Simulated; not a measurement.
# SrAl2 with a Sr vacancy: spectral function in the small cell's zone, part 2 of 3

Aim: the bands of SrAl2 with a Sr vacancy unfolded onto the small cell's zone, to see what the defect does to them.

DFT, r2SCAN, plane-wave PAW, default files, scalar-relativistic.

So far. Step 2 (The host crystal): At the Fermi level the DOS is 2.70 states/eV a cell.

## (3) Relaxation

System of this step: Sr7Al16. The cell holds 23 atoms: 7 Sr and 16 Al. Its edges and angles: a = 8.257 Å, b = 8.257 Å, c = 8.257 Å, α = 90.0°, β = 90.0°, γ = 90.0°. It derives from SrAl2. How the cell was made: vacancy; removed: Sr. Nearest the centre at fractional (0.500, 0.000, 0.000): Al8 at 3.42 Å, Al12 at 3.42 Å, Al11 at 3.42 Å, Al15 at 3.42 Å, Al14 at 3.42 Å, Al9 at 3.42 Å, Al18 at 3.42 Å, Al17 at 3.42 Å.

Atoms near a foreign or missing neighbour move off the ideal sites, so they are relaxed first.

Contents of input.yaml:

```yaml
crystal:
  lattice:
    - [8.2574939318, 0.0, 0.0]
    - [0.0, 8.2574939318, 0.0]
    - [0.0, 0.0, 8.2574939318]
  atoms:
    - { symbol: Sr, position: [0.75, 0.75, 0.75] }
    - { symbol: Sr, position: [0.25, 0.25, 0.75] }
    - { symbol: Sr, position: [0.25, 0.75, 0.25] }
    - { symbol: Sr, position: [0.75, 0.25, 0.25] }
    - { symbol: Sr, position: [0.5, 0.5, 0.5] }
    - { symbol: Sr, position: [0.0, 0.0, 0.5] }
    - { symbol: Sr, position: [0.0, 0.5, 0.0] }
    - { symbol: Al, position: [0.375, 0.375, 0.125] }
    - { symbol: Al, position: [0.875, 0.875, 0.125] }
    - { symbol: Al, position: [0.875, 0.375, 0.625] }
    - { symbol: Al, position: [0.375, 0.875, 0.625] }
    - { symbol: Al, position: [0.375, 0.125, 0.375] }
    - { symbol: Al, position: [0.875, 0.625, 0.375] }
    - { symbol: Al, position: [0.875, 0.125, 0.875] }
    - { symbol: Al, position: [0.375, 0.625, 0.875] }
    - { symbol: Al, position: [0.125, 0.375, 0.375] }
    - { symbol: Al, position: [0.625, 0.875, 0.375] }
    - { symbol: Al, position: [0.625, 0.375, 0.875] }
    - { symbol: Al, position: [0.125, 0.875, 0.875] }
    - { symbol: Al, position: [0.125, 0.125, 0.125] }
    - { symbol: Al, position: [0.625, 0.625, 0.125] }
    - { symbol: Al, position: [0.625, 0.125, 0.625] }
    - { symbol: Al, position: [0.125, 0.625, 0.625] }
kpoints:
  mp_grid: { grid: [4, 4, 4] }
scf:
  occupations: { method: fermi_dirac, width: 0.05 }
  n_extra_bands: 24
hamiltonian:
  xc: r2scan
  pseudopotentials: { kind: paw }
output:
  forces: true
relax:
  f_tol: 0.04
  max_steps: 40
```

Launch:

```sh
dft run input.yaml --threads 4 --pin off --max-ram 12288MiB --backend cpu --events-out ev --progress --plain --runs-dir out
```

Numbers of over 12 decimals in the logs are rounded to 6 here.

What it wrote:

```text
[...]
Crystal: 23 atoms, lattice volume = 563.047 Å³
Basis set: ecut = 500 eV, 14243 PW (Γ), exchange–correlation on 256×256×256 points (64 copies of the dense FFT grid, shifted against one another)
Bands: 83, of which v1, the nominal top of the filled ones, is band 59 counted from 1 (58 counted from 0)
Symmetry: 24 space group operations
[...]
k-points: 10 of 64 (time reversal used)
[...]
SCF iter   1: F=—  HF=-33536.512040 eV  |F-HF|=—  |Δ(HF+E_count)|=         —  Δρ=2.70e-3  dr2=6.18e-2  dr2_τ=8.72e-2  ethr=1.77e-3  ⟨swp⟩=12.7  Hψ=5510  notcnv=0  defer=46
[...]
SCF iter   6: F=-33537.037389 eV  HF=-33537.037390 eV  |F-HF|=8.80e-7  |Δ(HF+E_count)|=   7.15e-6  Δρ=1.18e-5  dr2=3.85e-6  dr2_τ=1.06e-8  ethr=2.20e-8  ⟨swp⟩=3.0  Hψ=2924  notcnv=0
SCF 1 converged in 6 iterations: F = -33537.037389 eV  dr2 = 3.85e-6
[...]
relax step   1: F+E_penalty+E_count = -33537.03738889 eV  Δ(F+E_penalty+E_count) = +0.000e0 eV  max|allowed force component| = 3.611e-1 eV/Å  Δτ_max = 0.0000 Å  (6 SCF iters, dr2 threshold 4.00e-5 eV, accepted)
[...]
iter 1 solved again at ethr=1.17e-3 eV; its pass at ethr=3.10e-3 eV (dr2=1.38e0 eV) is discarded
[...]
SCF iter   7: F=-33537.267679 eV  HF=-33537.267682 eV  |F-HF|=2.36e-6  |Δ(HF+E_count)|=   2.09e-6  Δρ=1.50e-5  dr2=7.22e-6  dr2_τ=5.27e-8  ethr=6.91e-9  ⟨swp⟩=5.0  Hψ=2779  notcnv=0
SCF 2 converged in 7 iterations: F = -33537.267679 eV  dr2 = 7.22e-6
relax step   2: F+E_penalty+E_count = -33537.26767933 eV  Δ(F+E_penalty+E_count) = -2.303e-1 eV  max|allowed force component| = 7.477e-2 eV/Å  Δτ_max = 0.1950 Å  (7 SCF iters, dr2 threshold 8.15e-6 eV, accepted)
SCF iter   1: F=—  HF=-33537.263801 eV  |F-HF|=—  |Δ(HF+E_count)|=         —  Δρ=8.49e-4  dr2=6.99e-3  dr2_τ=6.33e-2  ethr=1.12e-3  ⟨swp⟩=3.5  Hψ=1491  notcnv=0  defer=113
[...]
SCF iter   8: F=-33537.294049 eV  HF=-33537.294049 eV  |F-HF|=1.63e-9  |Δ(HF+E_count)|=   2.96e-8  Δρ=7.85e-7  dr2=7.95e-9  dr2_τ=6.10e-10  ethr=8.47e-11  ⟨swp⟩=5.0  Hψ=2613  notcnv=0
SCF 3 converged in 8 iterations: F = -33537.294049 eV  dr2 = 7.95e-9
[...]
relax step   3: F+E_penalty+E_count = -33537.29404874 eV  Δ(F+E_penalty+E_count) = -2.637e-2 eV  max|allowed force component| = 2.656e-2 eV/Å  Δτ_max = 0.0314 Å  (8 SCF iters, accepted)
[...]
SCF iter   2: F=-33537.294049 eV  HF=-33537.294049 eV  |F-HF|=1.24e-9  |Δ(HF+E_count)|=   4.92e-9  Δρ=5.19e-7  dr2=4.67e-9  dr2_τ=1.09e-10  ethr=6.67e-12  ⟨swp⟩=3.0  Hψ=1892  notcnv=0
SCF 4 converged in 2 iterations: F = -33537.294049 eV  dr2 = 4.67e-9
SCF converged after 2 iterations
Free energy (F): -33537.294049 eV
[...]
Internal energy: -33537.170177 eV  (E = F + TS)
E sigma→0 (E₀):  -33537.232113 eV
Entropy (-TS):   -0.123872 eV (-5.386 meV/atom)
Fermi energy:    6.834628 eV
[...]
--- Forces (eV/Å), atoms counted from 1 ---
  atom   1  Sr    -0.00332555     0.00332555     0.00332555
  atom   2  Sr     0.00332555    -0.00332555     0.00332555
  atom   3  Sr     0.00332555     0.00332555    -0.00332555
  atom   4  Sr    -0.00332555    -0.00332555    -0.00332555
  atom   5  Sr    -0.00000000    -0.00000000     0.00000000
  atom   6  Sr    -0.00000000    -0.00000000    -0.00000000
  atom   7  Sr    -0.00000000     0.00000000     0.00000000
  atom   8  Al    -0.01303133     0.02656211     0.01303133
  atom   9  Al     0.02656211    -0.01303133     0.01303133
  atom  10  Al    -0.00563507    -0.00563507     0.00563507
  atom  11  Al    -0.01303133    -0.01303133    -0.02656211
  atom  12  Al    -0.01303133     0.01303133     0.02656211
  atom  13  Al    -0.00563507     0.00563507    -0.00563507
  atom  14  Al     0.02656211     0.01303133    -0.01303133
  atom  15  Al    -0.01303133    -0.02656211    -0.01303133
  atom  16  Al     0.00563507    -0.00563507    -0.00563507
  atom  17  Al     0.01303133    -0.01303133     0.02656211
  atom  18  Al     0.01303133     0.02656211    -0.01303133
  atom  19  Al    -0.02656211    -0.01303133    -0.01303133
  atom  20  Al    -0.02656211     0.01303133     0.01303133
  atom  21  Al     0.01303133    -0.02656211     0.01303133
  atom  22  Al     0.01303133     0.01303133    -0.02656211
  atom  23  Al     0.00563507     0.00563507     0.00563507
  max |Σ_I F_I| component: 2.17e-17 eV/Å
--- Relaxed structure (3 steps of the walk, 3 accepted, 0 SCFs on fresh bases) ---
  F+E_penalty+E_count = -33537.29404874 eV   max|allowed force component| = 2.656e-2 eV/Å
  atoms:
    - { symbol: Sr, position: [0.734848, 0.765152, 0.765152] }
    - { symbol: Sr, position: [0.265152, 0.234848, 0.765152] }
    - { symbol: Sr, position: [0.265152, 0.765152, 0.234848] }
    - { symbol: Sr, position: [0.734848, 0.234848, 0.234848] }
    - { symbol: Sr, position: [0.500000, 0.500000, 0.500000] }
    - { symbol: Sr, position: [0, -1.1645666296725082e-19, 0.500000] }
    - { symbol: Sr, position: [0, 0.500000, 0] }
    - { symbol: Al, position: [0.373127, 0.378105, 0.126873] }
    - { symbol: Al, position: [0.878105, 0.873127, 0.126873] }
    - { symbol: Al, position: [0.875622, 0.375622, 0.624378] }
    - { symbol: Al, position: [0.373127, 0.873127, 0.621895] }
    - { symbol: Al, position: [0.373127, 0.126873, 0.378105] }
    - { symbol: Al, position: [0.875622, 0.624378, 0.375622] }
    - { symbol: Al, position: [0.878105, 0.126873, 0.873127] }
    - { symbol: Al, position: [0.373127, 0.621895, 0.873127] }
    - { symbol: Al, position: [0.124378, 0.375622, 0.375622] }
    - { symbol: Al, position: [0.626873, 0.873127, 0.378105] }
    - { symbol: Al, position: [0.626873, 0.378105, 0.873127] }
    - { symbol: Al, position: [0.121895, 0.873127, 0.873127] }
    - { symbol: Al, position: [0.121895, 0.126873, 0.126873] }
    - { symbol: Al, position: [0.626873, 0.621895, 0.126873] }
    - { symbol: Al, position: [0.626873, 0.126873, 0.621895] }
    - { symbol: Al, position: [0.124378, 0.624378, 0.624378] }
```

Wall time 27 s (4 threads of Intel Xeon 6975P-C (Granite Rapids), shared host); peak memory 2.3 GiB.

Relaxation path:

```
step  energy less that of the first step (eV)  largest force component (eV/Å)
   1                                   0.0000                          0.3611
   2                                  -0.2303                          0.0748
   3                                  -0.2567                          0.0266
```

Forces are held to the 24 operations that the run works with; a distortion that breaks them can't arise in this run.

The atoms that moved most (Å):

```
atom      dx      dy      dz  length
 Sr4  -0.125  -0.125  -0.125   0.217
 Sr2   0.125  -0.125   0.125   0.217
 Sr3   0.125   0.125  -0.125   0.217
 Sr1  -0.125   0.125   0.125   0.217
Al21   0.015  -0.026   0.015   0.034
Al22   0.015   0.015  -0.026   0.034
Al20  -0.026   0.015   0.015   0.034
Al15  -0.015  -0.026  -0.015   0.034
```

This step gave:

```
free energy             : -33537.2940 eV
energy at zero smearing : -33537.2321 eV
smearing term TS        : 0.1239 eV
Fermi energy            : 6.835 eV
symmetry operations     : 24
```

The relaxation ends 11 meV an atom lower, with a largest force component of 0.027 eV/Å.

## (4) Effective bands

The supercell folds the bands of 4 small cells together. Projecting each state on the small cell's wave vectors undoes that and gives the initial-state part of what angle-resolved photoemission maps, without matrix elements.

Contents of input.yaml:

```yaml
crystal:
  lattice:
    - [8.2574939318, 0.0, 0.0]
    - [0.0, 8.2574939318, 0.0]
    - [0.0, 0.0, 8.2574939318]
  atoms:
    - { symbol: Sr, position: [0.7348475081, 0.7651524919, 0.7651524919] }
    - { symbol: Sr, position: [0.2651524919, 0.2348475081, 0.7651524919] }
    - { symbol: Sr, position: [0.2651524919, 0.7651524919, 0.2348475081] }
    - { symbol: Sr, position: [0.7348475081, 0.2348475081, 0.2348475081] }
    - { symbol: Sr, position: [0.5, 0.5, 0.5] }
    - { symbol: Sr, position: [0.0, 0.0, 0.5] }
    - { symbol: Sr, position: [0.0, 0.5, 0.0] }
    - { symbol: Al, position: [0.3731267657, 0.3781053832, 0.1268732343] }
    - { symbol: Al, position: [0.8781053832, 0.8731267657, 0.1268732343] }
    - { symbol: Al, position: [0.8756220017, 0.3756220017, 0.6243779983] }
    - { symbol: Al, position: [0.3731267657, 0.8731267657, 0.6218946168] }
    - { symbol: Al, position: [0.3731267657, 0.1268732343, 0.3781053832] }
    - { symbol: Al, position: [0.8756220017, 0.6243779983, 0.3756220017] }
    - { symbol: Al, position: [0.8781053832, 0.1268732343, 0.8731267657] }
    - { symbol: Al, position: [0.3731267657, 0.6218946168, 0.8731267657] }
    - { symbol: Al, position: [0.1243779983, 0.3756220017, 0.3756220017] }
    - { symbol: Al, position: [0.6268732343, 0.8731267657, 0.3781053832] }
    - { symbol: Al, position: [0.6268732343, 0.3781053832, 0.8731267657] }
    - { symbol: Al, position: [0.1218946168, 0.8731267657, 0.8731267657] }
    - { symbol: Al, position: [0.1218946168, 0.1268732343, 0.1268732343] }
    - { symbol: Al, position: [0.6268732343, 0.6218946168, 0.1268732343] }
    - { symbol: Al, position: [0.6268732343, 0.1268732343, 0.6218946168] }
    - { symbol: Al, position: [0.1243779983, 0.6243779983, 0.6243779983] }
kpoints:
  mp_grid: { grid: [4, 4, 4] }
scf:
  occupations: { method: fermi_dirac, width: 0.05 }
  n_extra_bands: 28
hamiltonian:
  xc: r2scan
  pseudopotentials: { kind: paw }
output:
  forces: true
  stress: true
  dos:
    projected:
      site_lists:
        Sr1: [0, 1, 2, 3]
        Sr5: [4, 5, 6]
        Al8: [7, 8, 10, 11, 13, 14, 16, 17, 18, 19, 20, 21]
        Al10: [9, 12, 15, 22]
    de: 0.05
    e_range: [-30, 12]
    method: { smearing: { sigma: 0.1, scheme: gaussian } }
  eigenstates:
    kpoints:
      - [0.0, 0.0, 0.0]
      - [0.0, 0.1, 0.0]
      - [0.0, 0.2, 0.0]
      - [0.0, 0.3, 0.0]
      - [0.0, 0.4, 0.0]
      - [0.0, 0.5, 0.0]
      # [... 32 more points ...]
      - [0.25, 0.0, 0.0]
      - [0.125, 0.0, 0.0]
    e_range: [-9.0, 4.0]
    unfold: { supercell_matrix: [[-1, 1, 1], [1, -1, 1], [1, 1, -1]] }
```

What it wrote:

```text
[...]
Crystal: 23 atoms, lattice volume = 563.047 Å³
Basis set: ecut = 500 eV, 14243 PW (Γ), exchange–correlation on 256×256×256 points (64 copies of the dense FFT grid, shifted against one another)
Bands: 87, of which v1, the nominal top of the filled ones, is band 59 counted from 1 (58 counted from 0)
Symmetry: 24 space group operations
[...]
k-points: 10 of 64 (time reversal used)
[...]
SCF iter   1: F=—  HF=-33536.770742 eV  |F-HF|=—  |Δ(HF+E_count)|=         —  Δρ=2.75e-3  dr2=6.33e-2  dr2_τ=8.76e-2  ethr=1.77e-3  ⟨swp⟩=11.0  Hψ=5667  notcnv=0  defer=82
[...]
SCF iter   7: F=-33537.294049 eV  HF=-33537.294049 eV  |F-HF|=2.98e-9  |Δ(HF+E_count)|=   2.39e-7  Δρ=1.92e-6  dr2=3.90e-8  dr2_τ=8.09e-10  ethr=8.47e-11  ⟨swp⟩=16.4  Hψ=5801  notcnv=0
SCF 1 converged in 7 iterations: F = -33537.294049 eV  dr2 = 3.90e-8
[...]
NSCF: frozen V_eff on 40 k-points
SCF converged after 7 iterations
Free energy (F): -33537.294049 eV
[...]
Internal energy: -33537.170177 eV  (E = F + TS)
E sigma→0 (E₀):  -33537.232113 eV
Entropy (-TS):   -0.123871 eV (-5.386 meV/atom)
Fermi energy:    6.834636 eV
[...]
--- Forces (eV/Å), atoms counted from 1 ---
  atom   1  Sr    -0.00334237     0.00334237     0.00334237
  atom   2  Sr     0.00334237    -0.00334237     0.00334237
  atom   3  Sr     0.00334237     0.00334237    -0.00334237
  atom   4  Sr    -0.00334237    -0.00334237    -0.00334237
  atom   5  Sr    -0.00000000    -0.00000000     0.00000000
  atom   6  Sr    -0.00000000    -0.00000000    -0.00000000
  atom   7  Sr    -0.00000000     0.00000000     0.00000000
  atom   8  Al    -0.01302782     0.02656199     0.01302782
  atom   9  Al     0.02656199    -0.01302782     0.01302782
  atom  10  Al    -0.00563951    -0.00563951     0.00563951
  atom  11  Al    -0.01302782    -0.01302782    -0.02656199
  atom  12  Al    -0.01302782     0.01302782     0.02656199
  atom  13  Al    -0.00563951     0.00563951    -0.00563951
  atom  14  Al     0.02656199     0.01302782    -0.01302782
  atom  15  Al    -0.01302782    -0.02656199    -0.01302782
  atom  16  Al     0.00563951    -0.00563951    -0.00563951
  atom  17  Al     0.01302782    -0.01302782     0.02656199
  atom  18  Al     0.01302782     0.02656199    -0.01302782
  atom  19  Al    -0.02656199    -0.01302782    -0.01302782
  atom  20  Al    -0.02656199     0.01302782     0.01302782
  atom  21  Al     0.01302782    -0.02656199     0.01302782
  atom  22  Al     0.01302782     0.01302782    -0.02656199
  atom  23  Al     0.00563951     0.00563951     0.00563951
  max |Σ_I F_I| component: 1.91e-17 eV/Å
--- Stress (GPa, compression-positive) ---
       -0.718749       0.000000       0.000000
        0.000000      -0.718749       0.000000
        0.000000       0.000000      -0.718749
  P = ⅓ Tr σ = -0.7187 GPa (-7.187 kbar)
--- Band table (eV; the first three rows and the last of 10) ---
  k-point 0: bands = [... 55 lower, 5.7244, 7.5108, 7.6956, 7.6956, 7.6956, 8.0416, 8.0416, 8.3103, ... 24 higher]
  k-point 1: bands = [... 55 lower, 6.2334, 6.7702, 7.0069, 7.0069, 7.0240, 7.2700, 7.6221, 7.7435, ... 24 higher]
  k-point 2: bands = [... 55 lower, 6.1665, 6.2051, 6.3879, 6.5155, 6.5155, 6.8317, 6.8317, 6.9262, ... 24 higher]
  k-point 9: bands = [... 55 lower, 5.7600, 7.5718, 7.5718, 7.5718, 7.6357, 7.6357, 7.8607, 7.8607, ... 24 higher]
```

Wall time 60 s (4 threads); peak memory 3.3 GiB; 4 min of CPU time.

Numbers from this step:

* pressure: -0.7187 GPa
* share of occupied states in no projected shell: 0.0221 of the occupied states in the window
* DOS at the Fermi level: 15.84 states/eV/cell

A(k,E), total over k along the path and E. Zero: Fermi level.

Values in eV⁻¹, 12 rows by 16 columns, each cell a mean:
```
1.08 2.05 2.55 0.95 1.40 2.78 1.92 2.18 1.48 1.12 1.68 1.72 0.75 1.93 2.97 1.10
0.82 0.74 0.69 2.29 2.48 0.96 1.07 1.09 0.99 0.83 1.08 1.62 2.85 2.15 0.92 2.44
0.40 0.17 1.11 3.26 2.27 1.56 1.32 0.68 0.21 0.39 0.21 1.35 1.64 0.94 1.45 2.72
0.12 1.10 2.31 0.63 1.05 1.72 1.47 1.33 0.41 0.12 1.23 1.30 0.58 1.05 0.84 0.84
2.15 2.47 0.52 0.11 0.24 1.12 1.82 2.20 2.43 2.01 2.17 1.64 1.72 2.11 2.42 0.15
3.55 1.77 1.06 0.91 1.28 0.99 0.96 1.40 2.78 3.67 1.40 0.37 0.52 0.79 0.58 1.28
1.78 1.93 2.13 1.62 0.89 0.52 0.65 1.12 1.74 1.86 2.40 2.40 1.52 0.35 0.14 0.92
0.71 0.54 0.49 1.20 1.45 1.30 1.12 0.83 0.90 0.71 0.48 0.32 0.93 1.48 1.69 1.48
0.04 0.54 0.40 0.06 0.07 0.17 0.25 0.77 0.12 0.04 0.55 0.29 0.07 0.13 0.11 0.06
0.03 0.04 0.58 0.56 0.24 0.64 0.85 0.20 0.03 0.03 0.06 0.66 0.88 0.83 0.34 0.21
0.04 0.05 0.31 1.26 1.60 1.19 0.74 0.09 0.04 0.04 0.05 0.32 0.85 0.97 1.50 1.64
0.65 0.84 0.63 0.06 0.04 0.05 0.22 0.85 0.76 0.65 0.83 0.64 0.15 0.07 0.04 0.04
```
Columns: k along the path (Å⁻¹) from 0 to 3.41 (not evenly spaced); rows upwards: E (eV) from -8.7 to 3.7.

Peaks of A(k,E) at the labelled points: for each region the eleven nearest the zero at most, each over 6 % of that point's highest, less those above the energy where the solved bands run out; weight and spread sum the levels within three half widths or 0.3 eV, so near peaks share levels. Peaks of the spectral function, the first 40 of 61 rows:

```
point  weight on  E (eV)  A (1/eV)  weight near the peak  rms spread of levels (eV)
    Γ      total    -3.5      4.21                 1.046                      0.013
    Γ      total   -2.64     5.333                 3.022                      0.141
    Γ      total   -2.34     7.932                 3.018                      0.141
    Γ      total   -1.82      11.7                 2.886                      0.021
    Γ      total   -1.12     7.696                 1.912                          0
    Γ      total    1.66     4.098                 1.077                      0.031
    Γ      total     3.2     4.299                 1.077                          0
    X      total   -2.66     4.985                 1.277                      0.019
    X      total   -2.36     1.961                 0.994                      0.141
    X      total   -2.04     1.527                 0.371                      0.071
    X      total    0.86     4.502                 1.331                       0.08
    X      total    1.22     3.497                 1.989                       0.13
    X      total    1.48       6.7                 3.968                      0.186
    X      total    1.62     6.382                 3.308                      0.119
    X      total    1.76     5.597                 3.308                      0.119
    X      total     2.2     3.216                 1.627                      0.123
    X      total    2.44     4.306                 1.627                      0.123
    X      total     3.2     2.652                 0.641                          0
    U      total    -1.6     0.544                 0.096                      0.042
    U      total   -1.24     1.122                 0.958                      0.125
    U      total   -0.94     2.979                 0.799                      0.073
    U      total   -0.44     1.154                 0.335                      0.154
    U      total    -0.1     4.373                 1.721                      0.078
    U      total    0.02     4.128                 1.721                      0.078
    U      total    0.54     0.927                 0.229                      0.148
    U      total    0.92     3.488                 0.872                      0.031
    U      total     1.5     3.807                 0.917                          0
    U      total    1.92     0.627                 0.148                      0.121
    U      total    2.18     0.509                 0.148                      0.121
    K      total    -1.6     0.544                 0.096                      0.042
    K      total   -1.24     1.122                 0.958                      0.125
    K      total   -0.94     2.979                 0.799                      0.073
    K      total   -0.44     1.154                 0.335                      0.154
    K      total    -0.1     4.373                 1.721                      0.078
    K      total    0.02     4.128                 1.721                      0.078
    K      total    0.54     0.927                 0.229                      0.148
    K      total    0.92     3.488                 0.872                      0.031
    K      total     1.5     3.807                 0.917                          0
    K      total    1.92     0.627                 0.148                      0.121
    K      total    2.18     0.509                 0.148                      0.121
```

(Part 2 of 3 ends here.)

[Logs are printed without paths, hosts, clocks, repeated set-up lines and the standing remarks that a program may print on its own settings, such as how far it seeks lower states.]

[Hosts, paths, dates, database ids (printed as entryN), source tags and the programs' standing remarks are cut or masked in the printed files.]

[Maps of the electrostatic potential energy from the program leave out the sawtooth potential of an applied field or a dipole correction, so their vacuum need not be flat; work functions include it.]
